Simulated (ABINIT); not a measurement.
# How slowly RPA converges: Sr2GaSbO6 (Fm-3m)

How does the RPA correlation energy of Sr2GaSbO6 (Fm-3m) approach its basis limit?

Calculated with ABINIT 10.8.3; LDA and many-body steps on it, plane waves.

### Step 1. The starting structure

The structure is cubic, space group Fm-3m (No. 225). Conventional cell: a = 7.977 Å, b = 7.977 Å, c = 7.977 Å, α = 90.00°, β = 90.00°, γ = 90.00°. Nearest to Sr lie 12 O at 2.82 Å. Ga has 6 O at 2.00 Å nearest. Sb has 6 O at 1.99 Å nearest. Nearest to O lie 1 Sb at 1.99 Å and 1 Ga at 2.00 Å and 4 Sr at 2.82 Å. Farther neighbours and most contacts between anions are not listed.

The cell and positions are those that the Materials Project relaxed with its own functionals (PBE, PBE+U or r2SCAN), kept fixed. Spin-orbit coupling is left out unless a step names it.

### Step 2. Empty states on the mesh, 2×2×2 mesh, 462 bands

This step: ABINIT 10.8.3; DFT, LDA, plane waves, norm-conserving pseudopotentials.

The sums over transitions need many empty states on a uniform mesh; this step solves for them.

run.abi reads:

```
acell 3*1.0 Angstrom
rprim 
  -0.000000000000 3.988719000000 3.988719000000
  3.988719000000 0.000000000000 3.988719000000
  3.988719000000 3.988719000000 0.000000000000
ntypat 4
znucl 38 31 51 8
natom 10
typat 1 1 2 3 4 4 4 4 4 4
xred 
  0.250000000000 0.250000000000 0.250000000000
  0.750000000000 0.750000000000 0.750000000000
  0.000000000000 0.000000000000 0.000000000000
  0.500000000000 0.500000000000 0.500000000000
  0.749888000000 0.250112000000 0.749888000000
  0.250112000000 0.250112000000 0.749888000000
  0.749888000000 0.749888000000 0.250112000000
  0.749888000000 0.250112000000 0.250112000000
  0.250112000000 0.749888000000 0.250112000000
  0.250112000000 0.749888000000 0.749888000000
pp_dirpath "pseudos"
pseudos "Sr.upf, Ga.upf, Sb.upf, O.upf"
ecut 36
ngkpt 2 2 2
nshiftk 1
shiftk 0 0 0
kptopt 1
chksymbreak 0
iscf -2
irdden 1
istwfk *1
nband 462
nbdbuf 42
tolwfr 1e-09
nstep 60
prtvol 0
indata_prefix "in"
outdata_prefix "out"
tmpdata_prefix "tmp"
```

The run is started by

```
> OMP_NUM_THREADS=1 mpirun -n 4 abinit run.abi > log
```

Numbers of over 12 decimals in the logs are rounded to 6 here.

The log of the run:

```text
.Version 10.8.3 of ABINIT. v10.8.2 released Aug 2026.

 Symmetries : space group Fm -3 m (#225); Bravais cF (face-center cubic)
[... echo of the input left out ...]
== DATASET  1 ==================================================================
-   mpi_nproc: 4, omp_nthreads: 1 (-1 if OMP is not activated)
-    --> not optimal distribution: autoparal keyword recommended in input file <--

--- !DatasetInfo
iteration_state: {dtset: 1, }
dimensions: {natom: 10, nkpt: 3, mband: 462, nsppol: 1, nspinor: 1, nspden: 1, mpw: 8904, }
cutoff_energies: {ecut:  36.0, pawecutdg:  -1.0, }
electrons: {nelect:   8.40000000E+01, charge:   0.00000000E+00, occopt:   1.00000000E+00, tsmear:   1.00000000E-02, }

 Real(R)+Recip(G) space primitive vectors, cartesian coordinates (Bohr,Bohr^-1):
 R(1)=  0.0000000  7.5375865  7.5375865  G(1)= -0.0663342  0.0663342  0.0663342
 R(2)=  7.5375865  0.0000000  7.5375865  G(2)=  0.0663342 -0.0663342  0.0663342
 R(3)=  7.5375865  7.5375865  0.0000000  G(3)=  0.0663342  0.0663342 -0.0663342
 Unit cell volume ucvol=  8.5649912E+02 bohr^3
 Angles (23,13,12)=  6.00000000E+01  6.00000000E+01  6.00000000E+01 degrees

 getcut: wavevector=  0.0000  0.0000  0.0000  ngfft=  60  60  60
         ecut(hartree)=     36.000   => boxcut(ratio)=   2.08395

--- Pseudopotential description ------------------------------------------------
- Sr Generated using ONCVPSP code by D. R. Hamann
- 38.00000  10.00000  180309                  znucl, zion, pspdat
12 -1012 2 -1 1812                            pspcod,pspxc,lmax,lloc,mmax
     nproj     2     2     2
  pspatm : epsatm=   12.22067766
         --- l  ekb(1:nproj) -->
             0   10.067142    1.054393
             1    7.520551    1.675795
             2    4.085003    0.971115
 pspatm: atomic psp has been read  and splines computed

- Ga Generated using ONCVPSP code by D. R. Hamann
- 31.00000  13.00000  180309                  znucl, zion, pspdat
12 -1012 2 -1 1858                            pspcod,pspxc,lmax,lloc,mmax
     nproj     2     2     2
  pspatm : epsatm=   24.58383104
         --- l  ekb(1:nproj) -->
[...]
pspatm: atomic psp has been read  and splines computed

- Sb Generated using ONCVPSP code by D. R. Hamann
- 51.00000  15.00000  180309                  znucl, zion, pspdat
12 -1012 2 -1 1416                            pspcod,pspxc,lmax,lloc,mmax
     nproj     2     2     2
  pspatm : epsatm=   26.56042106
         --- l  ekb(1:nproj) -->
[...]
pspatm: atomic psp has been read  and splines computed

- O Generated using ONCVPSP code by D. R. Hamann
-  8.00000   6.00000  201201                  znucl, zion, pspdat
12 -1012 2 -1 926                             pspcod,pspxc,lmax,lloc,mmax
     nproj     2     2     1
  pspatm : epsatm=    6.27558587
         --- l  ekb(1:nproj) -->
[...]
2   -1.033686
[...]
1.70E-04  1.60E-04  9.83E-05  3.64E-04  1.10E-03  1.92E-03
 -9.8256E-01 -9.8077E-01 -8.3569E-01 -8.3569E-01 -8.2816E-01 -8.2816E-01
 -8.2816E-01 -4.6009E-01 -3.9428E-01 -3.9428E-01 -3.9428E-01 -3.7118E-01
[...]
4.5251E+00  4.5479E+00  4.5501E+00  4.5507E+00  4.5565E+00  4.5602E+00
 prteigrs : prtvol=0 or 1, do not print more k-points.

--- !ResultsGS
iteration_state: {dtset: 1, }
comment   : Summary of ground state results
lattice_vectors:
- [ -0.0000000,   7.5375865,   7.5375865, ]
- [  7.5375865,   0.0000000,   7.5375865, ]
- [  7.5375865,   7.5375865,   0.0000000, ]
lattice_lengths: [  10.65976,   10.65976,   10.65976, ]
lattice_angles: [ 60.000,  60.000,  60.000, ] # degrees, (23, 13, 12)
lattice_volume:   8.5649912E+02
convergence: {deltae:  0.000E+00, res2:  0.000E+00, residm:  9.965E-10, diffor:  0.000E+00, }
etotal    :  -3.35049912E+02
entropy   :   0.00000000E+00
fermie    :   2.15196745E-01
cartesian_stress_tensor: null
pressure_GPa: null
xred      :
- [  2.5000E-01,   2.5000E-01,   2.5000E-01, Sr]
- [  7.5000E-01,   7.5000E-01,   7.5000E-01, Sr]
- [  0.0000E+00,   0.0000E+00,   0.0000E+00, Ga]
- [  5.0000E-01,   5.0000E-01,   5.0000E-01, Sb]
- [  7.4989E-01,   2.5011E-01,   7.4989E-01,  O]
- [  2.5011E-01,   2.5011E-01,   7.4989E-01,  O]
- [  7.4989E-01,   7.4989E-01,   2.5011E-01,  O]
- [  7.4989E-01,   2.5011E-01,   2.5011E-01,  O]
- [  2.5011E-01,   7.4989E-01,   2.5011E-01,  O]
- [  2.5011E-01,   7.4989E-01,   7.4989E-01,  O]
cartesian_forces: null
force_length_stats: {min: null, max: null, mean: null, }

 Integrated electronic density in atomic spheres:
 ------------------------------------------------
 Atom  Sphere_radius  Integrated_density
[...]
================================================================================

 ----iterations are completed or convergence reached----

 Mean square residual over all n,k,spin=   46.605E-11; max=  99.651E-11
 reduced coordinates (array xred) for   10 atoms
[...]
0.250112000000      0.749888000000      0.250112000000
       0.250112000000      0.749888000000      0.749888000000

 cartesian coordinates (angstrom) at end:
    1      1.994360     1.994360     1.994360
    2      5.983079     5.983079     5.983079
    3      0.000000     0.000000     0.000000
[...]
9      3.988719     1.995253     3.988719
   10      5.982185     3.988719     3.988719
 length scales=  1.889726125908  1.889726125908  1.889726125908 bohr
              =  1.000000000000  1.000000000000  1.000000000000 angstroms
 prteigrs : about to open file out_EIG
 Eigenvalues (hartree) for nkpt=   3  k points:
 kpt#   1, nband=462, wtk=  0.12500, kpt=  0.0000  0.0000  0.0000 (reduced coord)
[...]
4.46388    4.46389    4.46390    4.47224    4.47224    4.47226    4.47274    4.47275
   4.47278    4.48436    4.48438    4.48441    4.49044    4.49052    4.52491    4.52497
   4.52508    4.54789    4.55012    4.55069    4.55653    4.56019
 prteigrs : prtvol=0 or 1, do not print more k-points.

== END DATASET(S) ==============================================================
================================================================================

 -outvars: echo values of variables after computation  --------
            nband         462
             nkpt           3
          spgroup         225
 [... the other variables as echoed above ...]

 Calculation completed.
```

Run time: 4.5 min. Hardware: 4 MPI ranks of Arm Neoverse V2, shared host; peak memory 0.6 GiB.

This step gave:

| Item | Value |
| --- | --- |
| gap | 0.5546 eV |
| k of the valence top | 0, 0, 0 |
| k of the conduction bottom | 0, 0, 0 |
| least direct gap | 0.5546 eV |
| k points computed | 3 |
| lowest point of the top converged band, above the valence top | 109.5852 eV |

On this mesh the gap is 0.555 eV.

The density comes from a self-consistent run that is not shown.

### Step 3. RPA energy: 2×2×2 mesh, 104 bands, screening to 43.5 eV

The RPA dielectric matrix is built and inverted for each q.

This step: RPA screening on LDA, plane waves, norm-conserving pseudopotentials.

run.abi, as its differences from that of step 2:

```diff
@@ -28,10 +28,15 @@
 chksymbreak 0
-iscf -2
-irdden 1
 istwfk *1
-nband 462
-nbdbuf 42
-tolwfr 1e-09
-nstep 60
-prtvol 0
+occopt 1
+irdwfk 1
+optdriver 3
+nband 104
+ecuteps 1.6
+inclvkb 2
+awtr 1
+symchi 1
+gwcalctyp 1
+nfreqre 0
+nfreqim 8
+gwrpacorr 1
 indata_prefix "in"
```

The log of the run:

```text
.Version 10.8.3 of ABINIT. v10.8.2 released Aug 2026.

 Symmetries : space group Fm -3 m (#225); Bravais cF (face-center cubic)
[... echo of the input left out ...]
== DATASET  1 ==================================================================
-   mpi_nproc: 4, omp_nthreads: 1 (-1 if OMP is not activated)

--- !DatasetInfo
iteration_state: {dtset: 1, }
dimensions: {natom: 10, nkpt: 3, mband: 104, nsppol: 1, nspinor: 1, nspden: 1, mpw: 8904, }
cutoff_energies: {ecut:  36.0, pawecutdg:  -1.0, }
electrons: {nelect:   8.40000000E+01, charge:   0.00000000E+00, occopt:   1.00000000E+00, tsmear:   1.00000000E-02, }

 SCREENING: Calculation of the susceptibility and dielectric matrices

 Based on a program developped by R.W. Godby, V. Olevano, G. Onida, and L. Reining.
 Incorporated in ABINIT by V. Olevano, G.-M. Rignanese, and M. Torrent.
.Using double precision arithmetic ; gwpc =  8

[... cell and pseudopotentials left out ...]
--------------------------------------------------------------------------------

 ==== K-mesh for the wavefunctions ====
 Number of points in the irreducible wedge :     3
[... list of points left out ...]
 Together with 48 symmetry operations and time-reversal symmetry
 yields     8 points in the full Brillouin Zone.

 ==== Q-mesh for the screening function ====
 Number of points in the irreducible wedge :     3
[... list of points left out ...]
 Together with 48 symmetry operations and time-reversal symmetry
 yields     8 points in the full Brillouin Zone.

 setmesh: FFT mesh size selected  =    36x   36x   36
          total number of points  =        46656

 vcoul_init : cutoff-mode = AUXILIARY_FUNCTION
 q-points for optical limit:   1
     1)      0.000010    0.000020    0.000030

- screening: taking advantage of time-reversal symmetry
- Maximum band index for partially occupied states nbvw = 42
- Remaining bands to be divided among processors   nbcw = 62
- Number of bands treated by each node ~15

 Number of electrons calculated from density =   84.0000; Expected =   84.0000
 average of density, n =  0.098074
 r_s =    1.3452
 omega_plasma =   30.2087 [eV]

 calculating chi0 at frequencies [eV] :
  1    0.000000E+00    0.000000E+00
  2    0.000000E+00    1.343289E+03
  3    0.000000E+00    2.404413E+02
[...]
8    0.000000E+00    3.079585E+00
  9    0.000000E+00    5.512287E-01

--------------------------------------------------------------------------------
  q-point number  1        q = ( 0.000000, 0.000000, 0.000000) [r.l.u.]
--------------------------------------------------------------------------------
[... chi0 elements left out ...]
  [... further frequencies ...]

 For q-point:  0.000010 0.000020 0.000030
  dielectric constant =   9.8454
  dielectric constant without local fields =   9.9965

  Average fulfillment of the sum rule on Im[epsilon] for q-point    1 :     38.84  [%]
[... wings left out ...]
  q-point number  2        q = ( 0.500000, 0.000000, 0.000000) [r.l.u.]
--------------------------------------------------------------------------------
[... chi0 elements left out ...]
  [... further frequencies ...]

  Average fulfillment of the sum rule on Im[epsilon] for q-point    2 :     45.57  [%]

 [... 1 further q-points ...]
```

Elapsed: 25 s, on 4 MPI ranks; peak memory 1.4 GiB.

This step gave:

```
ε∞ with local fields, on this mesh, along the program's q direction : 9.845
the same without local fields                                       : 9.996
plasma frequency                                                    : 30.21 eV
plane waves in the screening matrix                                 : 65
RPA correlation energy                                              : -25.53 eV
```

Local fields lower ε∞ by 2 %. On a Γ-centred mesh this coarse the value itself is usually too large, while a short band sum pulls it down.

### Step 4. RPA energy: 2×2×2 mesh, 175 bands, screening to 70.7 eV

run.abi, as its differences from that of step 3:

```diff
@@ -32,4 +32,4 @@
 optdriver 3
-nband 104
-ecuteps 1.6
+nband 175
+ecuteps 2.6
 inclvkb 2
```

The log of the run:

```text
.Version 10.8.3 of ABINIT. v10.8.2 released Aug 2026.

 Symmetries : space group Fm -3 m (#225); Bravais cF (face-center cubic)
[... echo of the input left out ...]
== DATASET  1 ==================================================================
-   mpi_nproc: 4, omp_nthreads: 1 (-1 if OMP is not activated)

--- !DatasetInfo
iteration_state: {dtset: 1, }
dimensions: {natom: 10, nkpt: 3, mband: 175, nsppol: 1, nspinor: 1, nspden: 1, mpw: 8904, }
cutoff_energies: {ecut:  36.0, pawecutdg:  -1.0, }
electrons: {nelect:   8.40000000E+01, charge:   0.00000000E+00, occopt:   1.00000000E+00, tsmear:   1.00000000E-02, }

 SCREENING: Calculation of the susceptibility and dielectric matrices

 Based on a program developped by R.W. Godby, V. Olevano, G. Onida, and L. Reining.
 Incorporated in ABINIT by V. Olevano, G.-M. Rignanese, and M. Torrent.
.Using double precision arithmetic ; gwpc =  8

[... cell and pseudopotentials left out ...]
--------------------------------------------------------------------------------

 ==== K-mesh for the wavefunctions ====
 Number of points in the irreducible wedge :     3
[...]
- Number of bands treated by each node ~33

 Number of electrons calculated from density =   84.0000; Expected =   84.0000
 average of density, n =  0.098074
 r_s =    1.3452
 omega_plasma =   30.2087 [eV]

 calculating chi0 at frequencies [eV] :
  1    0.000000E+00    0.000000E+00
  2    0.000000E+00    1.343289E+03
  3    0.000000E+00    2.404413E+02
[...]
8    0.000000E+00    3.079585E+00
  9    0.000000E+00    5.512287E-01

--------------------------------------------------------------------------------
  q-point number  1        q = ( 0.000000, 0.000000, 0.000000) [r.l.u.]
--------------------------------------------------------------------------------
[... chi0 elements left out ...]
  [... further frequencies ...]

 For q-point:  0.000010 0.000020 0.000030
  dielectric constant =   9.7933
  dielectric constant without local fields =  10.0638

  Average fulfillment of the sum rule on Im[epsilon] for q-point    1 :     57.36  [%]
[... wings left out ...]
  q-point number  2        q = ( 0.500000, 0.000000, 0.000000) [r.l.u.]
--------------------------------------------------------------------------------
[... chi0 elements left out ...]
  [... further frequencies ...]

  Average fulfillment of the sum rule on Im[epsilon] for q-point    2 :     63.24  [%]

 [... 1 further q-points ...]
```

Run time: 54 s. Hardware: 4 MPI ranks; peak memory 1.8 GiB; 3.6 min of CPU time.

This step gave:

| Item | Value |
| --- | --- |
| ε∞ with local fields, on this mesh, along the program's q direction | 9.793 |
| the same without local fields | 10.06 |
| plasma frequency | 30.21 eV |
| plane waves in the screening matrix | 169 |
| RPA correlation energy | -50.2311 eV |

(Continued in part 2 of 2.)

[Paths, hosts, dates, memory and timing lines, banners, echoed tables and standing remarks are left out of the program output.]

[Logs are printed without paths, hosts, clocks, repeated set-up lines and the standing remarks that a program may print on its own settings, such as how far it seeks lower states.]

[Runs of the session that timed out or met a known fault of the program may be left out.]

[Hosts, paths, dates, database ids (printed as entryN), source tags and the programs' standing remarks are cut or masked in the printed files.]

[G0W0 gaps are taken among the corrected bands and points alone; a level outside them can change the order at an edge.]

[Where the unnamed code stands beside ABINIT at settings called matched, ABINIT's density can come from a denser mesh and the files from another edition; pairs whose starting gaps differed by over 0.03 eV were left out, so agreement reads better than it is.]
